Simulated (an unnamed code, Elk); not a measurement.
# Cost against accuracy in the optics of HfS2 (model structure)

How far do the settings move the optical read-outs of HfS2 (model structure)? The structure is a model built here, which may or may not match a known phase. The cell is first relaxed with the unnamed code.

Method: DFT, PBE, all-electron APW+lo, Dirac cores, scalar-relativistic bands, independent-particle optical response without local fields, in Elk 11.2.3 (patched build).

**1. Starting point**

The cell holds 3 atoms: 1 Hf and 2 S. Its edges and angles: a = 3.549 Å, b = 3.549 Å, c = 29.615 Å, α = 90.0°, β = 90.0°, γ = 60.0°. All Ti replaced by Hf in a single layer of TiS2. Vacuum lies along c. The height across the vacuum is the one that the program set for its solve, not the one typed.

As a file:

```cif
data_structure
_symmetry_space_group_name_H-M 'P 1'
_symmetry_Int_Tables_number 1
_cell_length_a 3.5495
_cell_length_b 3.5495
_cell_length_c 29.6148
_cell_angle_alpha 90.000
_cell_angle_beta 90.000
_cell_angle_gamma 59.997
_cell_volume 323.11
loop_
_atom_site_label
_atom_site_type_symbol
_atom_site_fract_x
_atom_site_fract_y
_atom_site_fract_z
_atom_site_occupancy
Hf1 Hf 0.00000 0.00000 0.31755 1
S2 S 0.33278 0.33279 0.36658 1
S3 S 0.66604 0.66604 0.26841 1
```

**2. Relaxation**

The structure was built or cut out here, so it is relaxed before any spectrum is computed.

This step: DFT, PBE, plane-wave PAW, default files, scalar-relativistic, relaxation (unnamed code).

input.yaml

```yaml
crystal:
  lattice:
    - [3.5494547569, 1.8e-09, 0.0]
    - [1.77486281, 3.0738397936, 0.0]
    - [0.0, 0.0, 18.80506101]
  atoms:
    - { symbol: Hf, position: [0.0, 0.0, 0.50008804] }
    - { symbol: S, position: [0.33278501, 0.33278501, 0.57730387] }
    - { symbol: S, position: [0.66604039, 0.66604039, 0.42269613] }
  periodic: [true, true, false]
kpoints:
  mp_grid: { grid: [7, 7, 1] }
scf:
  occupations: { method: fermi_dirac, width: 0.05 }
hamiltonian:
  xc: pbe
output:
  forces: true
  stress: true
relax:
  f_tol: 0.02
  max_steps: 50
  cell: {}
```

The run is started by

```
> dft run input.yaml --threads 4 --pin off --max-ram 8192MiB --backend cpu --events-out ev --progress --plain --runs-dir out
```

Numbers of over 12 decimals in the logs are rounded to 6 here.

The log of the run:

```text
[...]
F+E_penalty+E_count = -17530.20165549 eV   max|allowed force component| = 7.485e-3 eV/Å   (the final SCF, on the basis selected at the relaxed cell)
  cell:  # Å, volume = 342.4023 Å³
    - [3.653831, -8.080173456672245e-5, 0]
    - [1.826985, 3.164271, 0]
    - [0, 0, 29.614816]
  atoms:
    - { symbol: Hf, position: [-0.000334019, -0.000334019, 0.317513] }
    - { symbol: S, position: [0.332912, 0.332912, 0.366288] }
    - { symbol: S, position: [0.666247, 0.666247, 0.268738] }
[key lines of the parts left out:]
SCF converged after 8 iterations
Free energy (F): -17530.201655 eV
Fermi energy:    -5.763269 eV
P = ½ c Tr σ = 0.0041 N/m
```

Wall time 15 s (4 threads of Arm Neoverse V2, shared host); peak memory 0.66 GiB; 45 s of CPU time.

With the open boundary the program solves in a cell lengthened to 29.6 Å along the normal; volumes below are of that cell.

Step by step:

| step | energy less that of the first step (eV) | largest force component (eV/Å) | volume (Å³) |
| --- | --- | --- | --- |
| 1 | 0.0000 | 0.5073 | 323.11 |
| 2 | -0.0725 | 0.2185 | 341.36 |
| 3 | -0.0741 | 0.1222 | 345.08 |
| 4 | -0.0766 | 0.0078 | 342.40 |
| 5* | -0.0772 | 0.0075 | 342.40 |

Relaxation steps marked * repeat the geometry before them on a plane-wave basis chosen anew for their cell, so energy and pressure can jump there.

The run keeps the 2 symmetry operations that it works with, so distortions that break them were not tested.

```csv
cell as run,before,after,change
a (Å),3.549,3.654,+2.9 %
b (Å),3.549,3.654,+2.9 %
```

Final coordinates:

```
Hf S
1.0
     3.65383   -0.00008    0.00000
     1.82699    3.16427    0.00000
     0.00000    0.00000   29.61482
Hf S
1 2
Direct
  0.99967 0.99967 0.31751
  0.33291 0.33291 0.36629
  0.66625 0.66625 0.26874
```

The relaxation ends with a largest force component of 0.0075 eV/Å.

**3. Ground state**

The self-consistent density comes first; it also tells whether there is a gap, which decides the occupations and the need for a Drude term.

This step: DFT, PBE, all-electron APW+lo, Dirac cores, scalar-relativistic bands, ground state (Elk 11.2.3 (patched build)).

The cell differs from the one that the last finished run ended in (c 29.615 → 18.805 Å).

elk.in

```
tasks
  0
  120

xctype
  20

nempty
  30

lorbcnd
  .true.

rgkmax
  7.0

swidth
  0.0018375

maxscl
  100

epsengy
  1e-05

sppath
  './'

avec
  6.904740849594 -0.000152105698 0.000000000000
  3.452502152196 5.979604929448 0.000000000000
  0.000000000000 0.000000000000 35.536415065778

atoms
  2
  'Hf.in'
  1
  0.999665981400 0.999665981400 0.500000000000   0.000 0.000 0.000
  'S.in'
  2
  0.332999314733 0.332999314733 0.576812532700   0.000 0.000 0.000
  0.666332648067 0.666332648067 0.423187467300   0.000 0.000 0.000

ngridk
  18 18 1
```

The run is started by

```
> OMP_NUM_THREADS=4 elk
```

The log of the run:

```text
┌─────────────────────────┐
│ Elk code version 11.2.3 │
└─────────────────────────┘

All units are atomic (Hartree, Bohr, etc.)

┌─────────────────────────────────────────────────┐
│ Ground-state run starting from atomic densities │
└─────────────────────────────────────────────────┘

Lattice vectors :
   6.904740850     -0.1521056980E-03   0.000000000
   3.452502152       5.979604929       0.000000000
   0.000000000       0.000000000       35.53641507

Reciprocal lattice vectors :
  0.9099697625     -0.5253980155       0.000000000
[...]
muffin-tins (core leakage)
  species : 1 (Hf)
[...]
species : 2 (S)
   atom 1                    :    14.29173448     (  0.1342162556E-03)
   atom 2                    :    14.29173448     (  0.1342162556E-03)
 total in muffin-tins        :    98.64230658
 total calculated charge     :    103.9972024
 total charge                :    104.0000000
 error                       :   0.2797574263E-02

┌──────────────────────────────┐
│ Self-consistent loop stopped │
└──────────────────────────────┘

Warning : core states of species 2 leak from the muffin-tin :   0.1342162556E-03

Wrote STATE.OUT
[key lines of the parts left out:]
total energy                :     -15896.396376875
```

Read-outs, printed or worked out from the files:

| Property | Result |
| --- | --- |
| total energy | -15896 Ha |
| Fermi energy | -2.399 eV |
| DOS at the Fermi level | 2.61e-6 states/eV/cell |
| gap on the k-mesh | 1.315 eV |
| direct gap on the mesh | 2.082 eV |

There is a gap, 1.32 eV on this mesh (points off the mesh can give less), so no carriers' term is needed.

**4. Independent particles**

With the density converged, the vertical transitions are summed over the zone.

This step: DFT, PBE, all-electron APW+lo, Dirac cores, scalar-relativistic bands, independent-particle optical response without local fields (Elk 11.2.3 (patched build)).

elk.in: that of step 3 with these lines changed.

```diff
@@ -1,4 +1,7 @@
 tasks
-  0
-  120
+  121
+
+optcomp
+  1 1
+  3 3
 
@@ -17,9 +20,7 @@
 swidth
-  0.0018375
+  0.0036749
 
-maxscl
-  100
-
-epsengy
-  1e-05
+wplot
+  400 100 0
+  0.0 0.55124
```

The run is started by

```
> OMP_NUM_THREADS=4 elk
```

The log of the run:

```text
┌─────────────────────────────────┐
│ Elk code version 11.2.3 started │
└─────────────────────────────────┘

Info(readinput): the functional depends on the density's gradient
 muffin-tin radial points multiplied by    2.00000
 (not where nrmtscf is given)

┌────────────────────┐
│ Current task : 121 │
└────────────────────┘
Info(checkmt): changed muffin-tin radius of species 1 (Hf) from   2.8000 to   2.6776
Info(checkmt): changed muffin-tin radius of species 2 (S) from   2.2000 to   2.1038

Info(findsymcrys): atomic basis shift (lattice) :
  0.3340186000E-03  0.3340186000E-03  0.5000000000
See GEOMETRY.OUT for new atomic positions

Info(dielectric):
 dielectric tensor written to EPSILON_ij.OUT
 optical conductivity written to SIGMA_ij.OUT
 for components
  i = 1, j = 1
  i = 3, j = 3

┌──────────────────┐
│ Elk code stopped │
└──────────────────┘
```

Numbers from this step:

```
static polarisability along x : 4.494 Å
strongest absorbance peak     : 6.126 eV
peak absorbance               : 16.47 %
```

Values under the direct gap are tails of Lorentzian lines. Table of absorbance of the free sheet, E ∥ x by photon energy; read off at these points:

```csv
photon energy (eV),"absorbance of the free sheet, E ∥ x (%)"
0.000,0
0.250,0.00330
0.500,0.0139
0.750,0.0342
1.000,0.0702
1.250,0.135
1.500,0.262
1.750,0.572
2.000,1.89
2.250,6.55
2.500,14.3
2.750,15.4
3.000,6.75
3.250,5.41
3.500,5.16
3.750,3.25
4.000,3.65
4.250,4.45
4.500,5.84
4.750,5.36
5.000,6.60
5.250,12.7
5.362,14.7
5.500,14.3
5.750,14.4
6.000,13.6
6.112,16.4
6.250,15.7
6.500,15.0
6.750,13.3
7.000,13.4
7.250,12.8
7.500,10.4
7.750,10.0
8.000,10.2
8.250,9.31
8.500,9.59
8.750,9.89
8.925,11.0
9.000,10.6
9.250,9.02
9.500,8.71
9.750,11.3
9.788,11.4
10.000,10.2
10.250,9.11
10.500,7.68
10.750,6.20
11.000,7.16
11.250,5.98
11.500,5.68
11.750,6.75
12.000,6.77
12.250,7.21
12.500,7.33
12.750,6.11
13.000,7.02
13.250,8.15
13.500,6.82
13.750,6.82
14.000,6.71
14.250,5.99
14.500,5.62
14.750,5.04
```

The most distinct maxima of the absorbance of the free sheet, E ∥ x lie at 2.77, 5.36, 6.11, 9.79 and 13.20 eV, the highest at 6.11 eV. 

**5. RPA with local fields**

The induced potential is part of this response.

This step: DFT, PBE, all-electron APW+lo, Dirac cores, scalar-relativistic bands, RPA, optical limit (Elk 11.2.3 (patched build)).

elk.in: that of step 4 with these lines changed.

```diff
@@ -1,3 +1,9 @@
 tasks
-  121
+  320
+
+fxctype
+  1
+
+gmaxrf
+  2.2
```

The run is started by

```
> OMP_NUM_THREADS=4 elk
```

The log of the run:

```text

```

The run was cut off at its time limit.

**6. Loss at finite momentum**

At finite momentum transfer the loss function −Im 1/ε shows plasmons and single-particle transitions.

This step: DFT, PBE, all-electron APW+lo, Dirac cores, scalar-relativistic bands, RPA, finite momentum transfer (Elk 11.2.3 (patched build)).

elk.in: that of step 5 with these lines changed.

```diff
@@ -9,5 +9,4 @@
 
-optcomp
-  1 1
-  3 3
+vecql
+  0.222222222222 0.000000000000 0.000000000000
 
@@ -30,3 +29,3 @@
   400 100 0
-  0.0 0.55124
+  0.0 1.10248
```

The run is started by

```
> OMP_NUM_THREADS=4 elk
```

The log of the run:

```text

```

The run was cut off at its time limit.

**7. Results**

```yaml
static_polarisability_along_x: 4.49 Å
strongest_absorbance_peak: 6.13 eV
peak_absorbance: 16.5 %
```

What this shows: In the base run the highest peak of the absorbance is 16.5 % of normally incident light, at 6.13 eV (E ∥ x, up to 15 eV). Excitons and phonon-assisted transitions are missing, and so are local fields; PBE gaps are as a rule too small, which pulls the onset down and the polarisability up. Spin-orbit coupling is left out although heavy atoms are present. The sum runs over mesh points, so small or evenly spaced maxima can still be ripples of the mesh. In the base run the cell is 18.8 Å high, and the in-plane polarisability is (ε − 1) times that height over 4π; a run in another cell uses its own height. Besides steps told in other documents, this task had 3 steps that ran out of time; those not told in a step above aren't shown.

[Machine, clock and banner lines and Python warnings are left out of the logs.]

[Logs are printed without paths, hosts, clocks, repeated set-up lines and the standing remarks that a program may print on its own settings, such as how far it seeks lower states.]

[Hosts, paths, dates, database ids (printed as entryN), source tags and the programs' standing remarks are cut or masked in the printed files.]
